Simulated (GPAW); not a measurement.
# Monolayer Sc2CCl2: surface electronic structure, part 2 of 4

Wanted: the bands by layer, the work function or ionisation potential, and valence spectra of monolayer Sc2CCl2.

GPAW 26.7.0; DFT, PBEsol, PAW datasets of GPAW, plane waves, scalar-relativistic.

So far, gap on the k-mesh (eV): step 2 (the crystal that the slab is cut from) 0.818.

## (3) Relaxation

System of this step: Sc2CCl2. The cell holds 5 atoms: 2 Cl, 2 Sc and 1 C. Cell: a = 3.444 Å, b = 3.444 Å, c = 20.791 Å, α = 90.0°, β = 90.0°, γ = 120.0°. It derives from Sc2CCl2. How the cell was made: sheets cut from a layered crystal; 1 sheet. Regions: L1, 1 atom (1 Cl); L2, 1 atom (1 Sc); L3, 1 atom (1 C); in, 1 atom (1 Sc); rest, 1 atom (1 Cl). Vacuum lies along c.

The cut or typed positions aren't at rest, and spectra shift with geometry, so the relaxation comes first.

run.py reads:

```python
import json
import numpy as np
from ase import Atoms
from ase.parallel import paropen
from gpaw import GPAW, PW, FermiDirac, Mixer, MixerDif, setup_paths
from ase.constraints import FixAtoms
from ase.optimize import BFGS
from ase.filters import FrechetCellFilter

setup_paths.insert(0, '.')
atoms = Atoms(['Cl', 'Sc', 'C', 'Sc', 'Cl'],
              cell=[[3.443929, 0.0, 0.0], [-1.721965, 2.98253, 0.0], [0.0, 0.0, 20.791039]],
              scaled_positions=[[0.333333, 0.666667, 0.639268], [0.666667, 0.333333, 0.559166], [0.0, 0.0, 0.5], [0.333333, 0.666667, 0.440834], [0.666667, 0.333333, 0.360732]],
              pbc=(True, True, True))
params = dict(mode=PW(500),
              xc='PBEsol',
              kpts={'size': (6, 6, 1), 'gamma': True},
              occupations=FermiDirac(0.02),
              nbands=-8,
              maxiter=200,
              txt='gs.txt',
              mixer=Mixer(0.05, 8, 80))
atoms.calc = calc = GPAW(**params)
opt = BFGS(FrechetCellFilter(atoms, mask=[1, 1, 0, 0, 0, 1]), trajectory='relax.traj', logfile='relax.log')
done = opt.run(fmax=0.03, steps=45)
atoms.get_potential_energy()
ef = calc.get_fermi_level()
nk, ns = len(calc.get_ibz_k_points()), calc.get_number_of_spins()
out = dict(free=atoms.get_potential_energy(force_consistent=True), ef=ef, nel=calc.get_number_of_electrons(), cell=atoms.cell[:], frac=atoms.get_scaled_positions(wrap=False),
           eig=[[calc.get_eigenvalues(k, s) for k in range(nk)] for s in range(ns)], forces=atoms.get_forces(apply_constraint=False), done=bool(done))
out['v'] = calc.get_electrostatic_potential().mean(axis=(0, 1))
with paropen('out.json', 'w') as f:
    json.dump(out, f, default=lambda a: a.tolist())
```

The run is started by

```sh
$ gpaw-setup -f PBEsol Cl > setup.log
$ gpaw-setup -f PBEsol Sc > setup.log
$ gpaw-setup -f PBEsol C > setup.log
$ OMP_NUM_THREADS=1 mpirun -n 4 gpaw python run.py > run.log
```

Numbers of over 12 decimals in the logs are rounded to 6 here.

What it wrote:

```text
__  _  _
 | _ |_)|_||  |
 |__||  | ||/\| - 26.7.0

units:  Angstrom and eV
cores:  4
OpenMP: True

Versions:

Paths:

Git-hashes:

OMP_NUM_THREADS: 1

Environment variables:
  GPAW_CPUPY:          False
  GPAW_DEBUG:          False
  GPAW_MPI_BACKEND:    cgpaw
  GPAW_MPI_OPTIONS:    None
  GPAW_NO_C_EXTENSION: False
  GPAW_NO_GPU_MPI:     False
  GPAW_TRACE:          False
  GPAW_USE_GPUS:       False

Input parameters:
  mode=PW(ecut=500.0),
  kpts=MonkhorstPack(size=(6, 6, 1), gamma=True),
  maxiter=200,
  mixer=Pulay(name='pulay', nmaxold=8, beta=0.05, weight=80, sigma=0.015, g_ss=None),
  nbands=-8,
  occupations=Occupations(name='fermi-dirac', width=0.02, fixmagmom=False),
  xc=XC(name='PBEsol')

Diagonalizing LCAO Hamiltonian
Converting LCAO to pw mode

         Cl

            Sc

       C Sc

            Cl

Atoms  # Å, Bohr magnetons
|   | symbol |         x |        y |         z |    initial magnetic moments |
|---|--------|-----------|----------|-----------|-----------------------------|
| 0 |     Cl | -0.000002 | 1.988354 | 13.291046 | ( 0.0000,  0.0000,  0.0000) |
| 1 |     Sc |  1.721966 | 0.994176 | 11.625642 | ( 0.0000,  0.0000,  0.0000) |
| 2 |      C |  0.000000 | 0.000000 | 10.395520 | ( 0.0000,  0.0000,  0.0000) |
| 3 |     Sc | -0.000002 | 1.988354 |  9.165397 | ( 0.0000,  0.0000,  0.0000) |
| 4 |     Cl |  1.721966 | 0.994176 |  7.499993 | ( 0.0000,  0.0000,  0.0000) |

Unit cell  # Å
| periodic |         x |        y |         z |   lengths |     angles |
|----------|-----------|----------|-----------|-----------|------------|
|      yes |  3.443929 | 0.000000 |  0.000000 |  3.443929 |  90.000000 |
|      yes | -1.721965 | 2.982530 |  0.000000 |  3.443929 |  90.000000 |
|      yes |  0.000000 | 0.000000 | 20.791039 | 20.791039 | 120.000007 |

Number of symmetries: 2
Symmetry operations  # r_c * U_cc + t_c -> r_c
|   | kind |            matrix            |
|---|------|------------------------------|
| 0 |  E   |  1, 0, 0,  0, 1, 0,  0, 0, 1 |
| 1 |  i   | -1, 0, 0,  0,-1, 0,  0, 0,-1 |

BZ-sampling:
  Number of BZ points: 36
  Number of IBZ points: 20

  Monkhorst-Pack size: [6, 6, 1]
  Monkhorst-Pack shift: [0.083333, 0.083333, 0.0]

K-points  # in reciprocal-cell coordinates
|     |                                coordinates |     weight |
|-----|--------------------------------------------|------------|
|   0 | (  0.00000000,   0.00000000,   0.00000000) | 0.02777778 |
|   1 | (  0.00000000,   0.16666667,   0.00000000) | 0.05555556 |
|   2 | (  0.00000000,   0.33333333,   0.00000000) | 0.05555556 |
|   3 | (  0.00000000,   0.50000000,   0.00000000) | 0.02777778 |
|   4 | (  0.16666667,  -0.33333333,   0.00000000) | 0.05555556 |
|   5 | (  0.16666667,  -0.16666667,   0.00000000) | 0.05555556 |
|   6 | (  0.16666667,   0.00000000,   0.00000000) | 0.05555556 |
|   7 | (  0.16666667,   0.16666667,   0.00000000) | 0.05555556 |
|   8 | (  0.16666667,   0.33333333,   0.00000000) | 0.05555556 |
|   9 | (  0.16666667,   0.50000000,   0.00000000) | 0.05555556 |
| ... |                                            |            |
|  19 | (  0.50000000,   0.50000000,   0.00000000) | 0.02777778 |

Plane wave coefficients: 5451
Cutoff: 500.0 eV

Spin-components: 1 (collinear spins)
Bands:           28
Projectors:      27
Spin-degeneracy: 2
Datatype:        complex128

  Storage: CPU
  Wave functions: 48_840_960 bytes (12_210_240 per core)
  Projectors: 52_329_600 bytes (13_082_400 per core)

Parallelization:
  kpt:    4
  domain: 1
  band:   1

Density:
  Valence electrons: 40.0
  Components: 1
  Grid points: [ 18  18 108]
  Charge: 0.0  # |e|

Potential:
  Grid points: [ 18  18 108]

species:
  Cl:
    name:    Chlorine
    Z:       17.0
    valence: 7
    core:    10
    charge:  0.0  # [|e|]
    compensation charges:
      type: gauss
      rc: 0.25  # [Å]
      lmax: 2
    cutoffs:
      filter: 1.40  # [Å]
      core: 1.49  # [Å]
    projectors
    | kind |    occ | energy [eV] | rcut [Å] |
    |------|--------|-------------|----------|
    |   3s |  2.000 |     -20.615 |    0.794 |
    |   3p |  5.000 |      -8.561 |    0.794 |
    |    s |        |       6.597 |    0.794 |
    |    p |        |      18.651 |    0.794 |
    |    d |        |       0.000 |    0.794 |

    Using partial waves for Cl as LCAO basis

  Sc:
    name:    Scandium
    Z:       21.0
    valence: 11
    core:    10
    charge:  0.0  # [|e|]
    compensation charges:
      type: gauss
      rc: 0.39  # [Å]
      lmax: 2
    cutoffs:
      filter: 2.14  # [Å]
      core: 1.08  # [Å]
    projectors
    | kind |    occ | energy [eV] | rcut [Å] |
    |------|--------|-------------|----------|
    |   3s |  2.000 |     -54.868 |    1.228 |
    |   4s |  2.000 |      -4.188 |    1.228 |
    |   3p |  6.000 |     -33.549 |    1.281 |
    |   4p |  0.000 |      -1.451 |    1.281 |
    |   3d |  1.000 |      -3.246 |    1.196 |
    |    d |        |      23.966 |    1.196 |

    Using partial waves for Sc as LCAO basis

  C:
    name:    Carbon
    Z:       6.0
    valence: 4
    core:    2
    charge:  0.0  # [|e|]
    compensation charges:
      type: gauss
      rc: 0.20  # [Å]
      lmax: 2
    cutoffs:
      filter: 1.14  # [Å]
      core: 1.14  # [Å]
    projectors
    | kind |    occ | energy [eV] | rcut [Å] |
    |------|--------|-------------|----------|
    |   2s |  2.000 |     -13.648 |    0.635 |
    |   2p |  2.000 |      -5.232 |    0.635 |
    |    s |        |      13.563 |    0.635 |
    |    p |        |      21.979 |    0.635 |
    |    d |        |       0.000 |    0.635 |

    Using partial waves for C as LCAO basis

Reference energy: -67623.361598  # eV

eigensolver:
  PPCG
  Converge bands: occupied
  niter=2

density mixing:
  Pulay-Mixer
  Linear mixing parameters: 0.05
  Old densities: 8
  Fourier metric: weight=80, sigma=0.015

occupation numbers:
  Fermi-Dirac:
    width: 0.0200  # eV

poisson solver:
  ecut: 4000.0  # eV

xc functional:
  name: PBEsol with 2 nearest neighbor stencil

Initialization done in: 1.247 s

convergence criteria:
- Maximum [total energy] change in last 3 cyles: 0.0005 eV / valence electron
- Maximum integral of absolute [dens]ity change: 0.0001 electrons / valence electron
- Maximum integral of absolute [eigenst]ate change: 4e-08 eV^2 / valence electron
maximum number of iterations: 200

SCF iterations
|iter     |     time |      energy | eigst |  dens |
|---------|----------|-------------|-------|-------|
|iter:   1|       0s |  -35.523279 | +0.60 |       |
|iter:   2|       1s |  -34.165881 | -0.65 | -1.00 |
[...]
Force computation time: 0.138  # s
Interpolating wave functions to new cell

         Cl

            Sc

       C Sc

            Cl

Atoms  # Å, Bohr magnetons
|   | symbol |         x |         y |         z |    initial magnetic moments |
|---|--------|-----------|-----------|-----------|-----------------------------|
| 0 |     Cl | -0.000000 |  1.963569 | 13.266823 | ( 0.0000,  0.0000,  0.0000) |
| 1 |     Sc |  1.700499 |  0.981784 | 11.615800 | ( 0.0000,  0.0000,  0.0000) |
| 2 |      C |  0.000000 | -0.000000 | 10.395520 | ( 0.0000,  0.0000,  0.0000) |
| 3 |     Sc |  0.000001 |  1.963567 |  9.175239 | ( 0.0000,  0.0000,  0.0000) |
| 4 |     Cl |  1.700500 |  0.981782 |  7.524216 | ( 0.0000,  0.0000,  0.0000) |

Unit cell  # Å
| periodic |         x |        y |         z |   lengths |     angles |
|----------|-----------|----------|-----------|-----------|------------|
|      yes |  3.400998 | 0.000001 |  0.000000 |  3.400998 |  90.000000 |
|      yes | -1.700498 | 2.945350 |  0.000000 |  3.400997 |  90.000000 |
|      yes |  0.000000 | 0.000000 | 20.791039 | 20.791039 | 119.999980 |

Number of symmetries: 2
Symmetry operations  # r_c * U_cc + t_c -> r_c
|   | kind |            matrix            |
|---|------|------------------------------|
| 0 |  E   |  1, 0, 0,  0, 1, 0,  0, 0, 1 |
| 1 |  i   | -1, 0, 0,  0,-1, 0,  0, 0,-1 |

BZ-sampling:
  Number of BZ points: 36
  Number of IBZ points: 20

  Monkhorst-Pack size: [6, 6, 1]
  Monkhorst-Pack shift: [0.083333, 0.083333, 0.0]

K-points  # in reciprocal-cell coordinates
|     |                                coordinates |     weight |
|-----|--------------------------------------------|------------|
[...]
|   3 | (  0.00000000,   0.50000000,   0.00000000) | 0.02777778 |
|   4 | (  0.16666667,  -0.33333333,   0.00000000) | 0.05555556 |
|   5 | (  0.16666667,  -0.16666667,   0.00000000) | 0.05555556 |
|   6 | (  0.16666667,   0.00000000,   0.00000000) | 0.05555556 |
|   7 | (  0.16666667,   0.16666667,   0.00000000) | 0.05555556 |
|   8 | (  0.16666667,   0.33333333,   0.00000000) | 0.05555556 |
|   9 | (  0.16666667,   0.50000000,   0.00000000) | 0.05555556 |
| ... |                                            |            |
|  19 | (  0.50000000,   0.50000000,   0.00000000) | 0.02777778 |

Plane wave coefficients: 5307
Cutoff: 500.0 eV

Spin-components: 1 (collinear spins)
Bands:           28
Projectors:      27
Spin-degeneracy: 2
Datatype:        complex128

  Storage: CPU
  Wave functions: 47_550_720 bytes (11_887_680 per core)
  Projectors: 50_947_200 bytes (12_736_800 per core)

Parallelization:
  kpt:    4
  domain: 1
  band:   1

Density:
  Valence electrons: 40.0
  Components: 1
  Grid points: [ 18  18 108]
  Charge: 0.0  # |e|

Potential:
  Grid points: [ 18  18 108]

species:
  Cl:
    name:    Chlorine
    Z:       17.0
    valence: 7
    core:    10
    charge:  0.0  # [|e|]
    compensation charges:
      type: gauss
      rc: 0.25  # [Å]
      lmax: 2
    cutoffs:
      filter: 1.40  # [Å]
      core: 1.49  # [Å]
    projectors
    | kind |    occ | energy [eV] | rcut [Å] |
    |------|--------|-------------|----------|
    |   3s |  2.000 |     -20.615 |    0.794 |
    |   3p |  5.000 |      -8.561 |    0.794 |
    |    s |        |       6.597 |    0.794 |
    |    p |        |      18.651 |    0.794 |
    |    d |        |       0.000 |    0.794 |

    Using partial waves for Cl as LCAO basis

  Sc:
    name:    Scandium
    Z:       21.0
    valence: 11
    core:    10
    charge:  0.0  # [|e|]
    compensation charges:
      type: gauss
      rc: 0.39  # [Å]
      lmax: 2
    cutoffs:
      filter: 2.14  # [Å]
      core: 1.08  # [Å]
    projectors
    | kind |    occ | energy [eV] | rcut [Å] |
    |------|--------|-------------|----------|
    |   3s |  2.000 |     -54.868 |    1.228 |
    |   4s |  2.000 |      -4.188 |    1.228 |
    |   3p |  6.000 |     -33.549 |    1.281 |
    |   4p |  0.000 |      -1.451 |    1.281 |
    |   3d |  1.000 |      -3.246 |    1.196 |
    |    d |        |      23.966 |    1.196 |

    Using partial waves for Sc as LCAO basis

  C:
    name:    Carbon
    Z:       6.0
    valence: 4
    core:    2
    charge:  0.0  # [|e|]
    compensation charges:
      type: gauss
      rc: 0.20  # [Å]
      lmax: 2
    cutoffs:
      filter: 1.14  # [Å]
      core: 1.14  # [Å]
    projectors
    | kind |    occ | energy [eV] | rcut [Å] |
    |------|--------|-------------|----------|
    |   2s |  2.000 |     -13.648 |    0.635 |
    |   2p |  2.000 |      -5.232 |    0.635 |
    |    s |        |      13.563 |    0.635 |
    |    p |        |      21.979 |    0.635 |
    |    d |        |       0.000 |    0.635 |

    Using partial waves for C as LCAO basis

Reference energy: -67623.361598  # eV

eigensolver:
  PPCG
  Converge bands: occupied
  niter=2

density mixing:
  Pulay-Mixer
  Linear mixing parameters: 0.05
  Old densities: 8
  Fourier metric: weight=80, sigma=0.015

occupation numbers:
  Fermi-Dirac:
    width: 0.0200  # eV

poisson solver:
  ecut: 4000.0  # eV

xc functional:
  name: PBEsol with 2 nearest neighbor stencil

Initialization done in: 0.371 s

convergence criteria:
- Maximum [total energy] change in last 3 cyles: 0.0005 eV / valence electron
- Maximum integral of absolute [dens]ity change: 0.0001 electrons / valence electron
- Maximum integral of absolute [eigenst]ate change: 4e-08 eV^2 / valence electron
maximum number of iterations: 200

SCF iterations
|iter     |     time |      energy | eigst |  dens |
|---------|----------|-------------|-------|-------|
|iter:   1|     144s |  -31.608160 | -2.49 |       |
|iter:   2|     145s |  -31.607764 | -3.68 | -2.73 |
|iter:   3|     146s |  -31.607114c| -3.19 | -2.78 |
|iter:   4|     148s |  -31.607079c| -4.27 | -3.09 |
|iter:   5|     149s |  -31.607218c| -4.62 | -3.12 |
|iter:   6|     150s |  -31.607246c| -5.33 | -3.56 |
|iter:   7|     151s |  -31.607308c| -5.35 | -3.60 |
|iter:   8|     152s |  -31.607319c| -6.03 | -3.85 |
|iter:   9|     154s |  -31.607338c| -6.30 | -3.90 |
|iter:  10|     155s |  -31.607346c| -6.83 | -4.21c|
|iter:  11|     156s |  -31.607347c| -7.89c| -4.51c|

Converged in 11 steps
SCF loop duration: 12.943 s (1.177 s/step)
Energy contributions relative to reference atoms: (reference = -67623.361598)

Energy contributions:
  Kinetic:          23.253885
  Coulomb:         -24.758857
  Zero:              0.289531
  External:          0.000000
  Xc:              -30.391907
  Entropy:          -0.000000
  Spinorbit:         0.000000
  ----------------------------
  Free energy:     -31.607347
  Extrapolated:    -31.607347

dipole moment: (-3.382207, -5.858152, 0.000030)  # |e|*Ang

Fermi level: -0.847
Eigenvalues  # (at kpt = [0.000, 0.000, 0.000])
| band index |      eig [eV] | occ [0-2] |
|------------|---------------|-----------|
[...]
|        ... |               |           |
[...]
|         23 |         2.716 |     0.000 |
|         24 |         2.716 |     0.000 |
|         25 |         2.765 |     0.000 |
|         26 |         2.765 |     0.000 |
|         27 |         2.825 |     0.000 |

Gap: 0.779 eV
Transition (v -> c):
  (s=0, k=0, n=19, [0.00, 0.00, 0.00]) -> (s=0, k=16, n=20, [0.50, 0.00, 0.00])
Direct/indirect transitions are different
Direct gap: 1.073 eV
Transition at: (s=0, k=16, n=19, [0.50, 0.00, 0.00])

Stress tensor  # eV/Ang^3
|         x |         y |         z |
|-----------|-----------|-----------|
|  0.000037 | -0.000000 | -0.000000 |
| -0.000000 |  0.000037 | -0.000000 |
| -0.000000 | -0.000000 | -0.000044 |

Stress computation time: 1.105  # s

Forces  # eV/Ang
|        x |        y |        z |
|----------|----------|----------|
|  0.00000 |  0.00001 |  0.01910 |  # Cl   0
|  0.00000 |  0.00000 |  0.02244 |  # Sc   1
|  0.00000 |  0.00000 |  0.00000 |  # C    2
| -0.00000 | -0.00000 | -0.02244 |  # Sc   3
| -0.00000 | -0.00001 | -0.01910 |  # Cl   4

Force computation time: 0.143  # s
```

Run time: 2.7 min. Hardware: 4 MPI ranks of Arm Neoverse V2, shared host.

Relaxation path:

```csv
step,energy less that of the first step (eV),largest force (eV/Å),volume (Å³)
1,0.0000,0.2090,213.56
2,-0.0047,0.1884,213.09
3,-0.0237,0.1037,208.33
4,-0.0248,0.0510,208.82
5,-0.0249,0.0447,208.79
6,-0.0249,0.0595,208.64
7,-0.0249,0.0465,208.51
8,-0.0248,0.0224,208.27
```

```csv
cell as run,before,after,change
a (Å),3.444,3.401,-1.2 %
b (Å),3.444,3.401,-1.2 %
```

The atoms that moved most (Å, along periodic axes as changes of fractional coordinates times the final cell, across vacuum about the mean position):

```csv
atom,dx,dy,dz,length
Cl1,0.000,0.000,-0.024,0.024
Cl5,0.000,0.000,0.024,0.024
Sc2,0.000,0.000,-0.010,0.010
Sc4,0.000,0.000,0.010,0.010
```

The relaxed structure:

```xyz
5
Lattice="3.4010 0.0000 0.0000 -1.7005 2.9453 0.0000 0.0000 0.0000 20.7910" Properties=species:S:1:pos:R:3
Cl    0.0000    1.9636   13.2668
Sc    1.7005    0.9818   11.6158
C     0.0000    0.0000   10.3955
Sc    0.0000    1.9636    9.1752
Cl    1.7005    0.9818    7.5242
```

A gap read on the k-mesh alone can miss the band edges.

Numbers from this step:

```
free energy                                                         : -31.61 eV
Fermi energy                                                        : -0.8471 eV
gap on the k-mesh                                                   : 0.7786 eV
ionisation potential, upper face                                    : 5.890 eV
upper vacuum level less the lowest empty level (Kohn–Sham affinity) : 5.112 eV
ionisation potential, lower face                                    : 5.890 eV
```

The relaxation ends with a reported largest force of 0.022 eV/Å.

[end of part 2 of 4]

[Logs are printed without paths, hosts, clocks, repeated set-up lines and the standing remarks that a program may print on its own settings, such as how far it seeks lower states.]

[Hosts, paths, dates, database ids (printed as entryN), source tags and the programs' standing remarks are cut or masked in the printed files.]

[Maps of the electrostatic potential energy from the unnamed code leave out the sawtooth potential of an applied field or a dipole correction, so their vacuum need not be flat; work functions include it.]
